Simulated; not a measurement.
# Charge state 0 of Sb_Ba in BaBr2 (Pnma), part 2 of 2

Aim: the structure, spin and electronic states of Sb_Ba in BaBr2 (Pnma) with charge 0. The model is a cell of 72 host atoms with 1 Ba taken out and 1 Sb put in.

Plane-wave PAW DFT, PBEsol; relaxation and single points of a defect supercell.

So far: Set-up; Relaxation, PBEsol.

## 3. Levels and charges at this geometry

Level of this step: plane-wave PAW DFT, PBEsol; single point of a neutral defect supercell on the structure relaxed with PBEsol; PAW set soft_1.

Defect states can disperse in a cell of this size, so the energy is taken again at a 2×2×2 shifted mesh, on the relaxed structure. This run also reports how far each state near the gap is spread, and the spin density at the nuclei.

The sampling is now a 2×2×2 shifted mesh.

Contents of q0_M1.point/input.yaml:

```yaml
crystal:
  checkpoint: "../q0_M1.relax.run"
  host: checkpoint
basis:
  ecutwfc: 420
  xc_grid: 2
hamiltonian:
  xc: pbesol
  pseudopotentials: { kind: paw, paw: { folder: soft_1 }, xc_functional: pbe }
kpoints:
  mp_grid: { grid: [2, 2, 2], shift: [0.5, 0.5, 0.5] }
magnetization:
  spin_polarized: true
  initial_magnetization: 1
  spin_locking: { lock_magnetization: hard }
scf:
  occupations: { method: fermi_dirac, width: 0.01 }
  max_iter: 60
output:
  forces: true
  eigenvalues: true
  charged_corrections:
    epsilon: [3.83, 3.85, 3.88]
    static_epsilon: [11.3, 10.17, 11.19]
    defect_position: [0.373742, 0.416667, 0.61761]
  eigenstates: { localisation: true }
  populations: true
  efg: {}
  band_densities: [{ bands: [v1, v1] }, { bands: [c1, c1] }]
  write_density: true
  write_potential: true
  volumetric_format: npy
checkpoint:
  read: "../q0_M1.relax.run"
  write: "../q0_M1.point.run"
  compress: false
  write_wavefunctions: false
  write_every: 100000
```

Launch:

```sh
$ dft run input.yaml --threads 4 --pin off --max-ram 15073MiB --backend cpu --events-out ev --progress --plain --runs-dir out
```

Numbers of over 12 decimals in the logs are rounded to 6 here.

Output:

```text
[...]
crystal.checkpoint: the structure is that of <dir>, a `relax` run, at its step 9: its result, under pbesol at a charge of 0 e; 72 atoms read, 0 with a starting moment; crystal.structure_sha256 for this input is
Sb, Ba: output.efg is read without spin–orbit coupling, which moves field gradients at and beside such atoms by some per cent and up to a factor of two; PAW files take it under magnetization.noncollinear and magnetization.spin_orbit
[...]
Crystal: 72 atoms, lattice volume = 2357.899 Å³
Basis set: ecut = 420 eV, 46151 PW (Γ), exchange–correlation on 240×200×144 points (8 copies of the dense FFT grid, shifted against one another)
Bands: 363, of which v1, the nominal top of the filled ones, is band 291 counted from 1 (290 counted from 0)
Symmetry: 1 space group operations
[...]
k-points: 4 of 8 (time reversal used)
[...]
Starting moments: Σ|m| = 1 μB on 72 of 72 sites; this step starts from the density that it was given
[...]
SCF iter   3: F=-272758.390001 eV  HF=-272758.390001 eV  |F-HF|=2.56e-9  |Δ(HF+E_count)|=   6.83e-8  Δρ=5.49e-7 (↑5.49e-7 ↓5.04e-7)  dr2=2.81e-8  dr2_m=5.58e-10  M=1.000 μB ∫|m|=1.065 μB  ethr=1.72e-11  ⟨swp⟩=12.8  Hψ=24111  notcnv=0
SCF 1 converged in 3 iterations: F = -272758.390001 eV  dr2 = 2.81e-8
[...]
SCF converged after 3 iterations
Magnetization: 1.0000 μB (291.0000 up, 290.0000 down)
Absolute magnetization: 1.0633 μB (∫|ρ↑−ρ↓|, with the PAW one-centre terms)
[...]
Per-site moments (μB) at R_I (Å): [(0.000997176, 1.301080), (0.00162868, 1.330272), (0.000481814, 1.311970), [... 69 left out ...]
Free energy (F): -272758.390001 eV
[...]
Internal energy: -272758.390001 eV  (E = F + TS)
E sigma→0 (E₀):  -272758.390001 eV
Fermi energy:    6.850762 (↑ 6.996227, ↓ 5.847551) eV
[...]
--- Forces (eV/Å), atoms counted from 1 ---
  atom   1  Ba    -0.00625784    -0.00493387    -0.00833046
  atom   2  Ba     0.00785244    -0.01433907    -0.00254707
  [... 3 atoms left out ...]
  atom   6  Br     0.00489209    -0.00219993     0.00177263
  [... 1 atom left out ...]
  atom   8  Br    -0.00556461     0.00581633     0.00035646
  [... 2 atoms left out ...]
  atom  11  Br    -0.00560830     0.00790025    -0.00356481
  [... 3 atoms left out ...]
  atom  15  Sb     0.00377471    -0.00285330     0.00380600
  [... 2 atoms left out ...]
  atom  18  Br     0.00299865     0.00165136    -0.00087044
  atom  19  Br     0.00346937     0.00060325    -0.00763765
  atom  20  Br    -0.00300203    -0.00742691     0.00371343
  [... 1 atom left out ...]
  atom  22  Br     0.00475273    -0.00031961    -0.00067085
  atom  23  Br    -0.00244456    -0.00593439    -0.00477894
  [... 36 atoms left out ...]
  atom  60  Br     0.00511299    -0.00087524    -0.00291946
  [... 12 atoms left out ...]
  max |Σ_I F_I| component: 2.79e-5 eV/Å
--- PAW observables at the nuclei: V_zz in 10²¹ V/m², potentials from the cell's mean, atoms counted from 1 ---
  [... 10 lines on atoms farther from the defect left out ...]
  atom   6  Br V_zz =    +3.976312   η = 0.8909   by run symmetry: allowed
            electrostatic potential = -4909.017037 V   contact ρ = 300928.420027 e/Å³   contact ρ_s (e/Å³): all electrons +0.087874, valence +0.087494
  [... 2 lines on atoms farther from the defect left out ...]
  atom   8  Br V_zz =   +15.218376   η = 0.3408   by run symmetry: allowed
[...]
atom  11  Br V_zz =   +23.397198   η = 0.2405   by run symmetry: allowed
[...]
atom  15  Sb V_zz =   -69.407270   η = 0.0124   by run symmetry: allowed
[...]
atom  18  Br V_zz =    +3.944295   η = 0.8829   by run symmetry: allowed
[...]
atom  19  Br V_zz =    -4.564492   η = 0.2361   by run symmetry: allowed
[...]
atom  20  Br V_zz =   +14.176992   η = 0.3672   by run symmetry: allowed
[...]
atom  22  Br V_zz =   +11.658650   η = 0.1765   by run symmetry: allowed
[...]
atom  23  Br V_zz =   +22.762058   η = 0.2454   by run symmetry: allowed
[...]
atom  60  Br V_zz =    +5.777987   η = 0.9049   by run symmetry: allowed
[...]
--- Band table (eV; the first three rows and the last of 8) ---
[...]
[... further k-points left out ...]
--- Löwdin populations: 72 sites ---
  site symbol       q [e]    m [muB]
     0     Ba      8.3843     0.0009
     1     Ba      8.3887     0.0004
  [... 3 atoms left out ...]
     5     Br      7.6807     0.0039
  [... 1 atom left out ...]
     7     Br      7.5259     0.0224
  [... 2 atoms left out ...]
    10     Br      7.4558    -0.0028
  [... 3 atoms left out ...]
    14     Sb     14.4239     0.7921
  [... 2 atoms left out ...]
    17     Br      7.6809     0.0036
    18     Br      7.6234     0.0721
    19     Br      7.5363     0.0230
  [... 1 atom left out ...]
    21     Br      7.5724     0.0255
    22     Br      7.4612    -0.0031
  [... 36 atoms left out ...]
    59     Br      7.6741     0.0155
  [... 12 atoms left out ...]
  spilling = 0.010356 (of n_electrons = 581.000000)
--- Band densities, each state counted as filled ---
  window                                       electrons  max residual (eV)  cut levels
  bands: [v1, v1]                    1.000000 + 1.000000             1.1e-4           0
  bands: [c1, c1]                    1.000000 + 1.000000             1.2e-4           0
```

Elapsed: 8.3 min, on 4 threads of Arm Neoverse V2, shared host; peak memory 9.8 GiB; 33 min of CPU time.

Under PBEsol at a 2×2×2 shifted mesh the largest force component on this structure is 0.02 eV/Å.

States next to the filling edge at the first k-point, on the run's own zero (eigenstates.tsv). The participation number counts the atoms that a state is spread over, of 72; bands count from 0.

```tsv
spin	band	energy (eV)	occupation	participation	largest share on	share
down	284	4.267	1.00	34.7	Br44	0.07
down	285	4.290	1.00	38.6	Br56	0.06
down	286	4.301	1.00	39.0	Br60	0.05
down	287	4.321	1.00	29.2	Br60	0.10
down	288	4.341	1.00	34.2	Br57	0.07
down	289	4.454	1.00	6.8	Br60	0.35
down	290	7.238	0.00	2.6	Sb15	0.61
down	291	7.729	0.00	3.7	Sb15	0.49
down	292	7.854	0.00	3.7	Sb15	0.49
down	293	8.803	0.00	56.3	Ba28	0.03
down	294	9.072	0.00	56.1	Ba64	0.03
up	285	4.283	1.00	38.6	Br22	0.06
up	286	4.295	1.00	38.8	Br60	0.06
up	287	4.310	1.00	28.8	Br6	0.10
up	288	4.336	1.00	32.1	Br57	0.08
up	289	4.435	1.00	7.1	Br60	0.34
up	290	6.463	1.00	2.8	Sb15	0.58
up	291	7.530	0.00	3.7	Sb15	0.50
up	292	7.635	0.00	3.6	Sb15	0.50
up	293	8.800	0.00	56.5	Ba28	0.03
up	294	9.069	0.00	56.2	Ba64	0.03
up	295	9.160	0.00	52.2	Ba28	0.04
```

Under PBEsol at the first k-point of a 2×2×2 shifted mesh, the highest filled state is spin up, spread over 3 of 72 atoms, and the lowest empty one, 0.77 eV above it, is spin down, spread over 3 of 72 atoms.

Löwdin populations of the atoms near the centre, and their excess over far atoms of the same element, which can also hold differences between inequivalent host sites (the log counts sites from 0):

```tsv
atom	distance from the centre (Å)	electrons	excess
Sb15	0.42	14.424	-
Br23	2.86	7.461	-0.218
Br11	2.86	7.456	-0.224
Br22	2.98	7.572	-0.107
Br8	3.19	7.526	-0.154
Br20	3.21	7.536	-0.143
Br60	3.42	7.674	-0.005
Br19	3.70	7.623	-0.056
```

The largest moments in the atoms' spheres: Sb15 0.37, Br19 0.07, Br22 0.02, Br20 0.02, Br8 0.02, Br60 0.02 μB.

Contact couplings A = (2/3) μ0 ge μB gN μN ρs / (2S h), for each element's most abundant magnetic isotope:

```tsv
atom	isotope	distance from the centre (Å)	contact spin density (e/Å³)	A (MHz)
Sb15	121Sb	0.42	-1.76	-280.3
Br19	79Br	3.70	1.10	182.9
Br22	79Br	2.98	0.611	101.7
Br20	79Br	3.21	0.556	92.5
Br8	79Br	3.19	0.536	89.3
Br60	79Br	3.42	0.281	46.9
Br6	79Br	3.87	0.0879	14.6
Br18	79Br	3.87	0.0801	13.3
Br21	79Br	5.93	0.0301	5.0
Br9	79Br	5.93	0.0297	4.9
```

Spin density in the ac plane at fractional y = 0.417, through the centre, with atoms of Ba and Sb and Br within 0.45 Å of it.

Values in e/Å³, 13 rows by 16 columns, each cell a mean:
```
0.00 0.00 0.00 0.00 0.01 0.00 0.00 0.00 0.00 0.00 0.00 0.00 0.00 0.00 0.00 0.00
0.00 0.00 0.00 0.00 0.00 0.01 0.00 0.00 0.00 0.00 0.00 0.00 0.00 0.00 0.00 0.00
0.00 0.00 0.00 0.00 0.00 0.00 0.01 0.00 0.00 0.00 0.00 0.00 0.00 0.00 0.00 0.00
0.00 0.00 0.00 0.00 0.00 0.01 0.05 0.01 0.00 0.00 0.00 0.00 0.00 0.00 0.00 0.00
0.00 0.00 0.00 0.00 0.03 0.02 0.10 0.03 0.00 0.00 0.00 0.00 0.00 0.00 0.00 0.00
0.00 0.00 0.00 0.01 0.09 0.07 0.04 0.02 0.00 0.00 0.00 0.00 0.00 0.00 0.00 0.00
0.00 0.00 0.00 0.00 0.05 0.07 0.00 0.00 0.00 0.00 0.00 0.00 0.00 0.00 0.00 0.00
0.00 0.00 0.00 0.00 0.01 0.01 0.00 0.00 0.00 0.00 0.00 0.00 0.00 0.00 0.00 0.00
0.00 0.00 0.00 0.01 0.02 0.00 0.00 0.00 0.00 0.00 0.00 0.00 0.00 0.00 0.00 0.00
0.00 0.00 0.00 0.01 0.01 0.00 0.00 0.00 0.00 0.00 0.00 0.00 0.00 0.00 0.00 0.00
0.00 0.00 0.00 0.01 0.01 0.00 0.00 0.00 0.00 0.00 0.00 0.00 0.00 0.00 0.00 0.00
0.00 0.00 0.00 0.00 0.00 0.00 0.00 0.00 0.00 0.00 0.00 0.00 0.00 0.00 0.00 0.00
0.00 0.00 0.00 0.00 0.00 0.00 0.00 0.00 0.00 0.00 0.00 0.00 0.00 0.00 0.00 0.00
```
Columns run along a (16.3 Å), rows up along c (9.8 Å). Atoms in or near the plane, at fractional coordinates: Ba at (0.13, 0.87), Sb at (0.35, 0.59), Br at (0.01, 0.16), Br at (0.26, 0.29), Br at (0.33, 0.91), Br at (0.07, 0.56), Ba at (0.62, 0.88), Ba at (0.87, 0.61), Br at (0.51, 0.17), Br at (0.77, 0.32), Br at (0.82, 0.92), Br at (0.58, 0.57).

Valence density in the ac plane at fractional y = 0.417, through the centre, with atoms of Ba and Sb and Br within 0.45 Å of it. It is the smooth field of the valence electrons, not physical close to the nuclei.

Ten steps, logarithmic in the rise over the least value, from '0' (0 e/Å³) to '9' (13 e/Å³), each cell a mean:
```
01123443211234444210000123444311134444421000
01245554321344144310000134545421234304421000
01244345422344244310000135434531234444421000
01245445421234443210000134445431123444311000
01134554211123332110000123444321112232211000
00123332110111221110000012332110011112211000
11112211000111222211000112221100001123432110
12333211000112454321101233322100001245554211
23444321000124788531111344443110001344445311
34434421001124899732112443343210001344345322
34314431000124788531112442343210001245554312
24444421000112454321112344443110011123432111
13343211001112222111001233332111112111111101
11222111112222111110000112111112333321100000
01111101123443211000000011111113444431100000
11100001244444211000011110000124433442100000
22111011344134311001112211100124433442100011
33321001244344311011234432100113444431100123
44431101234443210012344443110012233321001234
23432100122322110012441343210001111110001244
33432100011111100012443443210000011100001244
44431100000011111011344442110000001111111134
33221110000111211111123321111000011222111112
11111221101123332111111112222111123443211111
```
Columns run along a (16.3 Å), rows up along c (9.8 Å). Atoms in or near the plane, at fractional coordinates: Ba at (0.13, 0.87), Sb at (0.35, 0.59), Br at (0.01, 0.16), Br at (0.26, 0.29), Br at (0.33, 0.91), Br at (0.07, 0.56), Ba at (0.62, 0.88), Ba at (0.87, 0.61), Br at (0.51, 0.17), Br at (0.77, 0.32), Br at (0.82, 0.92), Br at (0.58, 0.57).

Electrostatic potential energy in the ac plane at fractional y = 0.417, through the centre, with atoms of Ba and Sb and Br within 0.45 Å of it. With pseudopotentials it is smooth inside the atoms' cores, unlike the true potential.

Values in eV, 13 rows by 16 columns, each cell a mean:
```
  7 -15 -23   5 -12 -41   5  10   5 -25 -22   6 -22 -44   6  10
  5 -37 -48   0 -13 -43   5  10   3 -45 -41   4 -14 -32   7  10
  7 -16 -23   4   7   2  10  10   6 -16 -15   6   7   4   8   9
  8   5   5   8   8   1   6  10   9   5   6   9   7  -5  -7   7
 -1 -13   8  10   1 -30 -14   9   2 -21   6  10   4 -37 -41   3
-23 -50   5  10   0 -34 -19   9 -11 -55  -1  10   5 -31 -36   3
 -4 -19   8  11   8  -8   0  10   4 -16   7  10   8   0  -1   8
 10   8  10   8   5   8   9  11  10   9  10   4 -10   7   9  10
 10  10   9 -15 -38   6  11  11  10  10  10 -13 -53   1  11  11
 -6   9  10 -17 -42   6  10   4  -9   8  10  -1 -27   6  10   5
-51   2  11   7   2   9  10 -17 -51   3  11  10   8  10  10 -14
-32   5  10  11  10  10   9  -4 -27   6  10  11  10  10   9  -5
  7   6   5   9   8   4   9  10   7   4   5   9   5   0   9   9
```
Columns run along a (16.3 Å; values clipped at the 3rd and 97th percentile), rows up along c (9.8 Å). Atoms in or near the plane, at fractional coordinates: Ba at (0.13, 0.87), Sb at (0.35, 0.59), Br at (0.01, 0.16), Br at (0.26, 0.29), Br at (0.33, 0.91), Br at (0.07, 0.56), Ba at (0.62, 0.88), Ba at (0.87, 0.61), Br at (0.51, 0.17), Br at (0.77, 0.32), Br at (0.82, 0.92), Br at (0.58, 0.57).

From the caveats of place-levels on the PBEsol run of this state at a 2×2×2 shifted mesh, each cut to its opening words:

- charge 0 (1 μB): the far atoms show a dipole or second moment of the defect's charge, for which the correction takes or leaves out 0.087 eV: further moments aren't read, and [...]
- charge 0 (1 μB): its displacements don't fall off away from the defect: farther atoms stand 0.058 Å off the host's places
- charge 0 (1 μB): flagged: stability check not made

## 4. Results

| Quantity | Value |
| --- | --- |
| charge | 0 |
| total moment | 1.00 μB, locked in the input |
| energy gained in the first finished relaxation of this state as set up | 0.87 eV, from the randomly displaced start |
| largest displacement from the ideal sites | 0.42 Å |
| neighbours of Sb15 | Br 2.84, Br 2.85, Br 3.00, Br 3.03, Br 3.15, Br 3.32 Å |
| move of Sb15 off its site | 0.42 Å |
| highest filled state at the first k-point | spin up, spread over 3 of 72 atoms |
| lowest empty state at the first k-point | 0.77 eV above it, spin down, spread over 3 of 72 atoms |
| largest contact hyperfine coupling | -280 MHz (121Sb, Sb15) |

What this shows: At charge 0 the cell relaxes by 0.87 eV from its start (a figure that depends in part on that start) in its first finished relaxation; after the last one (PBEsol) atoms stand up to 0.42 Å from the ideal sites; at the first k-point the highest filled state is spread over 3 of 72 atoms and the lowest empty one lies 0.77 eV above it. place-levels (PBEsol) holds charge 0 at 1 μB, and puts (+1/0) at 2.29 eV above the valence top, with a gap of 4.12 eV. The energy fell by 0.872 eV from the randomly displaced start; against the sites as typed, Sb15 ends farthest off, by 0.42 Å, once the mean shift is taken out. Limits: PBEsol makes the gap too small and tends to spread out bound carriers; spin–orbit coupling, which can matter with heavy atoms, is left out.

[Logs are printed without paths, hosts, clocks, repeated set-up lines and the standing remarks that a program may print on its own settings, such as how far it seeks lower states.]

[Hosts, paths, dates, database ids (printed as entryN), source tags and the programs' standing remarks are cut or masked in the printed files.]

[A defect's name tells the site on which it was built; relaxed atoms can leave that site.]

[For some hosts the program warned that the k-mesh of the response run may be too coarse for force constants and the static dielectric constant; such warnings are not shown here.]
